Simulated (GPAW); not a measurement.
# P K-edge XANES of CaNi2P2 (I4/mmm), part 2 of 3

What does one-electron theory with a core hole give for the P K edge of CaNi2P2 (I4/mmm)?

GPAW 26.7.0; X-ray absorption from dipole matrix elements to empty bands, plane-wave PAW LDA.

So far. Step 2 (Ground state of the crystal): The mesh shows no gap, so the system is treated as a metal and the core electron is put at the Fermi level (neutral cell).

## 4. Spectrum with XCH, P atom 4

The holes are 7.7 Å apart. In GPAW the data set carries the hole's charge, so charge=0 means a charged cell and charge=-1 a neutral one. The excited electron is kept in the cell, where it fills the lowest empty states and screens the hole. After the field has converged, empty bands are computed with the density fixed and the dipole matrix elements are summed.

The absorber has 4 Ni at 2.27 Å and 1 P at 2.32 Å (5-fold, site symmetry 4mm).

xas.py

```python
import numpy as np
from ase import Atoms
from ase.parallel import parprint, paropen
from gpaw import GPAW, PW, FermiDirac, Mixer, MixerDif, setup_paths
from gpaw.test import gen
setup_paths.insert(0, '.')
gen('P', name='fch1s', xcname='LDA', corehole=(1, 0, 1), write_xml=True)
from gpaw.mpi import world
world.barrier()

atoms = Atoms('Ni10Ca5P10',
    cell=[[-1.94465983, -5.8339795, -4.65563127],
     [1.94465983, 5.8339795, -4.65563127],
     [5.8339795, -1.94465983, 4.65563127]],
    scaled_positions=[[0.85, 0.95, 0.3],
     [0.65, 0.55, 0.7],
     [0.25, 0.75, 0.5],
     [0.45, 0.15, 0.1],
     [0.05, 0.35, 0.9],
     [0.55, 0.85, 0.9],
     [0.35, 0.45, 0.3],
     [0.95, 0.65, 0.1],
     [0.15, 0.05, 0.7],
     [0.75, 0.25, 0.5],
     [0, 0, 0],
     [0.8, 0.6, 0.4],
     [0.4, 0.8, 0.2],
     [0.6, 0.2, 0.8],
     [0.2, 0.4, 0.6],
     [0.62438853, 0.62438853, 0],
     [0.42438853, 0.22438853, 0.4],
     [0.02438853, 0.42438853, 0.2],
     [0.22438853, 0.82438853, 0.8],
     [0.82438853, 0.02438853, 0.6],
     [0.37561147, 0.37561147, 0],
     [0.17561147, 0.97561147, 0.4],
     [0.77561147, 0.17561147, 0.2],
     [0.97561147, 0.57561147, 0.8],
     [0.57561147, 0.77561147, 0.6]],
    magmoms=[2.0, 2.0, 2.0, 2.0, 2.0, 2.0, 2.0, 2.0, 2.0, 2.0, 0.0, 0.0, 0.0, 0.0, 0.0, 0.0, 0.0, 0.0, 0.0, 0.0, 0.0, 0.0, 0.0, 0.0, 0.0],
    pbc=True)
atoms.calc = calc = GPAW(legacy_gpaw=True, mode=PW(430), xc='LDA', setups={15: 'fch1s'},
    kpts={'size': (3, 3, 3), 'gamma': True}, occupations=FermiDirac(0.1),
    charge=-1, mixer=MixerDif(0.05, 8, 50), maxiter=150,
    convergence={'density': 0.0001}, txt='scf.txt')
energy = atoms.get_potential_energy() + calc.get_reference_energy()
ef = calc.get_fermi_level()
out = dict(energy=energy, fermi=ef, forces=atoms.get_forces().tolist(), magmoms=atoms.get_magnetic_moments().tolist())
parprint(f'all-electron energy {energy:.4f} eV, Fermi level {ef:.4f} eV')
ev = np.array([[calc.get_eigenvalues(k, s) for k in range(len(calc.get_ibz_k_points()))] for s in range(calc.get_number_of_spins())])
out['homo'], out['lumo'], out['counts'] = ev[ev < ef].max(), ev[ev > ef].min(), sorted(set((ev < ef).sum((0, 2)).tolist()))
out['filled'] = (ev[:, 0] < ef).sum(1).tolist()

from ase.units import Ha
from gpaw.xas import dipole_matrix_elements
nb = int(calc.get_number_of_electrons() / 2) + 262
top, nb = nb, nb + 8 + nb // 12
nscf = calc.fixed_density(kpts={'size': (4, 4, 4), 'gamma': True}, nbands=nb,
    convergence={'bands': top, 'eigenstates': 1e-5}, maxiter=60, txt='nscf.txt')
cell = atoms.cell.array
ops = [cell.T @ U.T @ np.linalg.inv(cell.T) for U in nscf.wfs.kd.symmetry.op_scc]
E = np.arange(-6, 34, 0.1)
fwhm = np.interp(E, [4, 25], [0.9, 3.5])
Y, X, zero, highest = 0, 0, 1e9, 1e9
for spin in range(nscf.get_number_of_spins()):
    wfs = nscf.wfs
    A = dipole_matrix_elements(wfs.setups[15])
    eps = np.zeros((wfs.kd.nibzkpts, nb))
    d = np.zeros((3, A.shape[1], wfs.kd.nibzkpts, nb), complex)
    for kpt in wfs.kpt_u:
        if kpt.s == spin and 15 in kpt.P_ani:
            eps[kpt.k] = kpt.eps_n * Ha
            d[:, :, kpt.k] = (kpt.weight * wfs.nspins / 2) ** 0.5 * np.inner(A, kpt.P_ani[15])
    world.sum(eps)
    world.sum(d)
    T = np.einsum('amkn,bmkn->abkn', d, d.conj()).real
    T = sum(np.einsum('ai,ijkn,bj->abkn', R, T, R) for R in ops) / len(ops)
    empty = eps > ef
    zero, highest = min(zero, eps[empty].min()), min(highest, eps[:, top - 1].min())
    lines = [(eps, T, empty)] if spin == 0 else lines + [(eps, T, empty)]
for eps, T, empty in lines:
    f = np.einsum('aakn->akn', T).reshape(3, -1)
    x = eps.ravel() - zero
    w = np.interp(x, E, fwhm) / 2.35482
    g = np.exp(-0.5 * ((E[:, None] - x) / w) ** 2) / (w * (2 * np.pi) ** 0.5)
    Y = Y + (f * empty.ravel()) @ g.T
    X = X + (f * ~empty.ravel()) @ g.T
out.update(E=E.round(2).tolist(), xas=Y.tolist(), xes=X.tolist(), zero=zero, valid=highest - zero, nk=len(eps), nb=nb)
for i in range(0, len(E), 10):
    parprint(f'{E[i]:7.2f}', *(f'{v:10.3e}' for v in Y[:, i]))
import json
with paropen('out.json', 'w') as f:
    json.dump(out, f)
```

Started as:

```console
OMP_NUM_THREADS=1 mpirun -n 4 gpaw python xas.py
```

Numbers of over 12 decimals in the logs are rounded to 6 here.

Log:

```text
Input parameters:
  charge: -1
  convergence: {density: 0.0001}
  kpts: {gamma: True,
         size: (3, 3, 3)}
  maxiter: 150
  mixer: {backend: pulay,
          beta: 0.05,
          method: difference,
          nmaxold: 8,
          weight: 50}
  mode: {ecut: 430.0,
         name: pw}
  occupations: {fixmagmom: False,
                name: fermi-dirac,
                width: 0.1}
  setups: {15: fch1s}

Initialize ...

[... PAW data sets ...]

Reference energy: -595906.519896  # eV

Spin-polarized calculation.
Initial magnetic moment: 20.000000

[... convergence settings ...]
Symmetries present (total): 4
  [... symmetry matrices ...]

27 k-points: 3 x 3 x 3 Monkhorst-Pack grid
6 k-points in the irreducible part of the Brillouin zone
       k-points in crystal coordinates                weights
   0:     0.00000000    0.00000000    0.00000000          1/27
   1:     0.33333333   -0.33333333    0.00000000          4/27
   2:     0.33333333   -0.33333333    0.33333333          4/27
   3:     0.33333333    0.00000000    0.00000000          8/27
   4:     0.33333333    0.33333333   -0.33333333          2/27
   5:     0.33333333    0.33333333    0.33333333          8/27

Wave functions: Plane wave expansion
  Cutoff energy: 430.000 eV
  Number of coefficients (min, max): 7107, 7171
  Pulay-stress correction: 0.000000 eV/Ang^3 (de/decut=0.000000)
  Using FFTW library
  Wavefunction extrapolation:
    Improved wavefunction reuse through dual PAW basis

Occupation numbers: Fermi-Dirac:
  width: 0.1000  # eV

Eigensolver
   Davidson(niter=2)

Densities:
  Coarse grid: 40*40*40 grid
  Fine grid: 80*80*80 grid
  Total Charge: 0.000000

Density mixing:
  Method: difference
  Backend: pulay
  Linear mixing parameter: 0.05
  old densities: 8
  Width of damping distribution: 1.1
  Damping of long wavelength oscillations: 50

[... Hamiltonian set-up ...]
Number of atoms: 25
Number of atomic orbitals: 185
Number of bands in calculation: 173
Number of valence electrons: 261
Bands to converge: occupied

... initialized

Initializing position-dependent things.

Density initialized from atomic densities
Creating initial wave functions:
  173 bands from LCAO basis set

                         Ni
                   Ni

          Ca    P   Ca    P
                     Ni
              PNi Ca  P  Ni

         Ni P   Ca Ni
             Ni
        P     Ca  P
          P
               Ni
         Ni

Atomic positions and initial magnetic moments

Positions:
   0 Ni     1.944660    0.000000   -6.983447    ( 0.0000,  0.0000,  2.0000)
   1 Ni     3.889320   -1.944660   -2.327816    ( 0.0000,  0.0000,  2.0000)
   2 Ni     3.889320    1.944660   -2.327816    ( 0.0000,  0.0000,  2.0000)
   3 Ni     0.000000   -1.944660   -2.327816    ( 0.0000,  0.0000,  2.0000)
   4 Ni     5.833979    0.000000    2.327816    ( 0.0000,  0.0000,  2.0000)
   5 Ni     5.833979    0.000000   -2.327816    ( 0.0000,  0.0000,  2.0000)
   6 Ni     1.944660    0.000000   -2.327816    ( 0.0000,  0.0000,  2.0000)
[...]
22 P      0.000000   -3.889320   -3.497417    ( 0.0000,  0.0000,  0.0000)
  23 P      3.889320   -3.889320   -3.497417    ( 0.0000,  0.0000,  0.0000)
  24 P      3.889320    0.000000   -3.497417    ( 0.0000,  0.0000,  0.0000)

Unit cell:
           periodic     x           y           z      points  spacing
  1. axis:    yes   -1.944660   -5.833979   -4.655631    40     0.1589
  2. axis:    yes    1.944660    5.833979   -4.655631    40     0.1589
  3. axis:    yes    5.833979   -1.944660    4.655631    40     0.1537

  Lengths:   7.713101   7.713101   7.713101
  Angles:  111.366574 111.366574 105.743598

Effective grid spacing dv^(1/3) = 0.1765

iter:   1  -206.890937                   +20.0685
iter:   2  -208.510582   -0.15  -1.33    +8.8318
iter:   3  -207.567294   -0.59  -1.41    +1.4657
[...]
1 Ni ( 0.000000,  0.000000, -0.003865)
   2 Ni ( 0.000000,  0.000000,  0.000135)
   3 Ni ( 0.000000,  0.000000,  0.001193)
   4 Ni ( 0.000000,  0.000000,  0.001193)
   5 Ni ( 0.000000,  0.000000, -0.003865)
   6 Ni ( 0.000000,  0.000000,  0.001193)
   7 Ni ( 0.000000,  0.000000, -0.003865)
   8 Ni ( 0.000000,  0.000000,  0.001193)
   9 Ni ( 0.000000,  0.000000,  0.000135)
  10 Ca ( 0.000000,  0.000000,  0.000077)
  11 Ca ( 0.000000,  0.000000,  0.000597)
  12 Ca ( 0.000000,  0.000000,  0.000597)
  13 Ca ( 0.000000,  0.000000,  0.000597)
  14 Ca ( 0.000000,  0.000000,  0.000597)
  15 P  ( 0.000000,  0.000000, -0.052504)
  16 P  ( 0.000000,  0.000000,  0.000151)
  17 P  ( 0.000000,  0.000000,  0.000151)
  18 P  ( 0.000000,  0.000000,  0.000151)
  19 P  ( 0.000000,  0.000000,  0.000151)
  20 P  ( 0.000000,  0.000000,  0.000863)
  21 P  ( 0.000000,  0.000000, -0.000111)
  22 P  ( 0.000000,  0.000000, -0.000111)
  23 P  ( 0.000000,  0.000000, -0.000111)
  24 P  ( 0.000000,  0.000000, -0.000111)

Energy contributions relative to reference atoms: (reference = -595906.519896)

Kinetic:       +152.202178
Potential:      -99.315613
External:        +0.000000
XC:            -255.554340
Entropy (-ST):   -0.369125
Local:           -3.243473
SIC:             +0.000000
--------------------------
Free energy:   -206.280373
Extrapolated:  -206.095811

Spin contamination: 1.128161 electrons
Showing only first 2 kpts
                      Up                     Down
 Kpt  Band  Eigenvalues  Occupancy  Eigenvalues  Occupancy
  0   128      8.37552    0.99141      8.37518    0.99144
  0   129      9.01524    0.16134      8.99899    0.18457
  0   130      9.01524    0.16134      8.99899    0.18457
  0   131      9.08890    0.08434      9.07931    0.09204

  1   128      8.44741    0.98254      8.44351    0.98319
  1   129      8.71236    0.79909      8.69499    0.82553
  1   130      8.80307    0.61620      8.79299    0.63975
  1   131      8.88836    0.40626      8.88673    0.41020

Fermi level: 8.85042

No gap
No difference between direct/indirect transitions

Forces in eV/Ang:
  0 Ni    0.17492   -0.01324   -0.14219
  1 Ni   -0.17492    0.01324   -0.14219
  2 Ni    0.00000    0.00000   -0.00662
  3 Ni    0.00798    0.01527   -0.07277
  4 Ni   -0.00798   -0.01527   -0.07277
  5 Ni    0.01324    0.17492   -0.14219
  6 Ni   -0.01527    0.00798   -0.07277
[...]
22 P     0.00241   -0.01466    0.19465
 23 P    -0.00241    0.01466    0.19465
 24 P     0.01466    0.00241    0.19465
Scalar-relativistic atomic LDA calculation for P (Phosphorus, Z=15)
Core hole in 1s state (1s occupation: 1.0)
450 radial gridpoints.
|------------------------------------------------|
|------------------------------------------------|
[... the atom generator's iteration count ...]

Energy contributions:
-------------------------
Kinetic:     +261.768075
XC:           -17.966184
Potential:   -505.274962
-------------------------
Total:       -261.473071

state      eigenvalue         ekin         rmax
-----------------------------------------------
1s^1.0 :   -82.316117   109.824186        0.067
2s^2.0 :    -7.841975    17.549438        0.402
2p^6.0 :    -6.203561    17.373857        0.327
3s^2.0 :    -0.984498     2.880452        1.418
3p^3.0 :    -0.625684     2.280322        1.541
-----------------------------------------------
(units: Bohr and Hartree)

Generating PAW setup
Kinetic energy of the core from tauc = 249.749155
Cutoffs:
rc(s)=1.800
rc(p)=1.800
rc(d)=1.800
rc(vbar)=1.620
rc(comp)=1.800
rc(nct)=1.800

Kinetic energy of the core states: 249.166204
Charge: 1.0
Core electrons: 9.0
Valence electrons: 5.0
Pseudo-core charge: 0.082129
Shape function alpha=3.086
Pseudo-electron charge 5.474914
state    eigenvalue         norm
--------------------------------
3s(2) :    -0.984498     1.193424
*s    :     0.015502
3p(3) :    -0.625684     1.001979
*p    :     0.374316
*d    :     0.000000
--------------------------------

Diagonalizing with gridspacing h=0.050

state   all-electron     PAW
-------------------------------
3s:      -0.984498    -0.984928
3p:      -0.625684    -0.626173
*d:                   -0.152187
*f:                   -0.017358
-------------------------------
all-electron energy -596112.6157 eV, Fermi level 8.8504 eV
  -6.00  8.148e-61  8.148e-61  4.850e-61
  -5.00  2.146e-44  2.146e-44  1.325e-44
  -4.00  6.249e-31  6.249e-31  4.079e-31
  -3.00  2.049e-20  2.049e-20  1.435e-20
  -2.00  7.890e-13  7.890e-13  5.887e-13
  -1.00  4.022e-08  4.022e-08  2.971e-08
  -0.00  4.258e-06  4.258e-06  3.139e-06
[...]
31.00  4.746e-06  4.746e-06  4.077e-06
  32.00  4.732e-06  4.732e-06  4.898e-06
  33.00  5.181e-06  5.181e-06  6.030e-06
[key lines of the parts left out:]
Converged after 21 iterations.
Dipole moment: (0.000000, -0.000000, -0.039493) |e|*Ang
```

Wall time 24 min (4 MPI ranks of Arm Neoverse V1, shared host); peak memory 1.4 GiB.

The P K spectrum, P atom 4, excited-electron core hole (neutral cell) (energy from the lowest empty level; intensity scaled to a mean of 1 over the first 20 eV; polarised curves are means over the symmetry-equivalent atoms):

| E (eV) | isotropic | ε ⊥ c | ε ∥ c |
| --- | --- | --- | --- |
| -2.0 | 0.00 | 0.00 | 0.00 |
| -1.4 | 0.00 | 0.00 | 0.00 |
| -0.8 | 0.02 | 0.02 | 0.01 |
| -0.2 | 0.28 | 0.32 | 0.22 |
| 0.4 | 0.90 | 0.82 | 1.06 |
| 1.0 | 1.40 | 0.83 | 2.54 |
| 1.6 | 1.09 | 0.75 | 1.79 |
| 2.2 | 0.93 | 0.59 | 1.62 |
| 2.8 | 0.97 | 0.51 | 1.89 |
| 3.4 | 1.18 | 0.88 | 1.79 |
| 4.0 | 1.64 | 1.46 | 1.98 |
| 4.6 | 1.79 | 1.76 | 1.85 |
| 5.2 | 1.35 | 1.50 | 1.06 |
| 5.8 | 1.09 | 1.29 | 0.67 |
| 6.4 | 1.01 | 1.18 | 0.69 |
| 7.0 | 1.19 | 1.30 | 0.95 |
| 7.6 | 1.34 | 1.48 | 1.06 |
| 8.2 | 1.32 | 1.51 | 0.96 |
| 8.8 | 1.22 | 1.40 | 0.85 |
| 9.4 | 1.04 | 1.19 | 0.74 |
| 10.0 | 0.86 | 0.97 | 0.64 |
| 10.6 | 0.73 | 0.81 | 0.57 |
| 11.2 | 0.65 | 0.71 | 0.55 |
| 11.8 | 0.65 | 0.69 | 0.58 |
| 12.4 | 0.72 | 0.71 | 0.72 |
| 13.0 | 0.80 | 0.72 | 0.96 |
| 13.6 | 0.84 | 0.67 | 1.16 |
| 14.2 | 0.82 | 0.63 | 1.21 |
| 14.8 | 0.79 | 0.61 | 1.15 |
| 15.4 | 0.79 | 0.65 | 1.06 |
| 16.0 | 0.80 | 0.71 | 0.98 |
| 16.6 | 0.83 | 0.79 | 0.90 |
| 17.2 | 0.85 | 0.85 | 0.85 |
| 17.8 | 0.88 | 0.89 | 0.85 |
| 18.4 | 0.88 | 0.89 | 0.87 |
| 19.0 | 0.87 | 0.86 | 0.90 |
| 19.6 | 0.84 | 0.81 | 0.90 |
| 20.2 | 0.80 | 0.76 | 0.89 |
| 20.8 | 0.77 | 0.73 | 0.85 |
| 21.4 | 0.74 | 0.71 | 0.81 |
| 22.0 | 0.73 | 0.71 | 0.76 |
| 22.6 | 0.72 | 0.73 | 0.71 |
| 23.2 | 0.72 | 0.75 | 0.65 |
| 23.8 | 0.72 | 0.78 | 0.60 |
| 24.4 | 0.72 | 0.80 | 0.55 |
| 25.0 | 0.72 | 0.82 | 0.52 |
| 25.6 | 0.72 | 0.83 | 0.50 |
| 26.2 | 0.73 | 0.84 | 0.49 |
| 26.8 | 0.72 | 0.84 | 0.49 |
| 27.4 | 0.71 | 0.83 | 0.49 |
| 28.0 | 0.69 | 0.79 | 0.49 |
| 28.6 | 0.66 | 0.75 | 0.48 |
| 29.2 | 0.62 | 0.70 | 0.47 |
| 29.8 | 0.59 | 0.65 | 0.46 |
| 30.4 | 0.56 | 0.61 | 0.47 |
| 31.0 | 0.55 | 0.58 | 0.50 |
| 31.6 | 0.56 | 0.57 | 0.55 |

Main maxima below 24 eV (height): 1.0 eV (1.40), 4.5 eV (1.81), 7.8 eV (1.35), 13.7 eV (0.84) and 18.4 eV (0.88). A K edge sees empty p states on the absorber.

The total-energy difference is 2131.46 eV. The functional leaves an error in such absolute values: in the free atom LDA prices this hole 8.5 eV below PBE (computed apart), and PBE is itself good to a few eV.

## 5. Cell without a hole, the energy reference

The cell and mesh change for the next run, so it gets a reference energy of its own.

scf.py

```python
import numpy as np
from ase import Atoms
from ase.parallel import parprint, paropen
from gpaw import GPAW, PW, FermiDirac, Mixer, MixerDif, setup_paths
from gpaw.test import gen
setup_paths.insert(0, '.')
gen('P', name='nch1s', xcname='LDA', corehole=(1, 0, 0), write_xml=True)
from gpaw.mpi import world
world.barrier()

atoms = Atoms('Ni2CaP2',
    cell=[[0, -3.88931967, 0],
     [-3.88931967, 0, 0],
     [1.94465983, -1.94465983, -4.65563127]],
    scaled_positions=[[0.25, 0.25, 0.5],
     [0.75, 0.75, 0.5],
     [0, 0, 0],
     [0.37561147, 0.62438853, 0.24877706],
     [0.62438853, 0.37561147, 0.75122294]],
    magmoms=[2.0, 2.0, 0.0, 0.0, 0.0],
    pbc=True)
atoms.calc = calc = GPAW(legacy_gpaw=True, mode=PW(430), xc='LDA', setups={3: 'nch1s'},
    kpts={'size': (5, 5, 5), 'gamma': True}, occupations=FermiDirac(0.1),
    charge=0, mixer=MixerDif(0.05, 8, 50), maxiter=150,
    convergence={'density': 0.0001}, txt='scf.txt')
energy = atoms.get_potential_energy() + calc.get_reference_energy()
ef = calc.get_fermi_level()
out = dict(energy=energy, fermi=ef, forces=atoms.get_forces().tolist(), magmoms=atoms.get_magnetic_moments().tolist())
parprint(f'all-electron energy {energy:.4f} eV, Fermi level {ef:.4f} eV')
ev = np.array([[calc.get_eigenvalues(k, s) for k in range(len(calc.get_ibz_k_points()))] for s in range(calc.get_number_of_spins())])
out['homo'], out['lumo'], out['counts'] = ev[ev < ef].max(), ev[ev > ef].min(), sorted(set((ev < ef).sum((0, 2)).tolist()))
out['filled'] = (ev[:, 0] < ef).sum(1).tolist()
import json
with paropen('out.json', 'w') as f:
    json.dump(out, f)
```

Started as:

```console
OMP_NUM_THREADS=1 mpirun -n 4 gpaw python scf.py
```

Log:

```text
Input parameters:
  convergence: {density: 0.0001}
  kpts: {gamma: True,
         size: (5, 5, 5)}
  maxiter: 150
  mixer: {backend: pulay,
          beta: 0.05,
          method: difference,
          nmaxold: 8,
          weight: 50}
  mode: {ecut: 430.0,
         name: pw}
  occupations: {fixmagmom: False,
                name: fermi-dirac,
                width: 0.1}
  setups: {3: nch1s}

Initialize ...

[...]
3s(2) :    -0.515028     1.126397
*s    :     0.484972
3p(3) :    -0.205646     1.006802
*p    :     0.794354
*d    :     0.000000
--------------------------------

Diagonalizing with gridspacing h=0.050

state   all-electron     PAW
-------------------------------
3s:      -0.515028    -0.515337
3p:      -0.205646    -0.205904
*d:                    0.038554
*f:                    0.072541
-------------------------------
all-electron energy -119648.8060 eV, Fermi level 8.7757 eV
[key lines of the parts left out:]
Converged after 20 iterations.
Dipole moment: (0.000000, -0.000000, -0.000000) |e|*Ang
Free energy:    -36.027142
Fermi level: 8.77573
```

Elapsed: 31 s, on 4 MPI ranks; peak memory 0.26 GiB.

(Continued in part 3 of 3.)

[Banner, clock and machine lines of the logs are left out without a mark of their own.]

[Logs are printed without paths, hosts, clocks, repeated set-up lines and the standing remarks that a program may print on its own settings, such as how far it seeks lower states.]

[Hosts, paths, dates, database ids (printed as entryN), source tags and the programs' standing remarks are cut or masked in the printed files.]

[Lists of maxima count a maximum above −3 eV only where it reaches 4 % of the highest in the window and stands out from its surroundings by 2 % of it (1.5 % where it reaches 55 %); shoulders and weaker maxima are passed over, and of the rest the first, up to two pre-edge ones and the few strongest are named.]
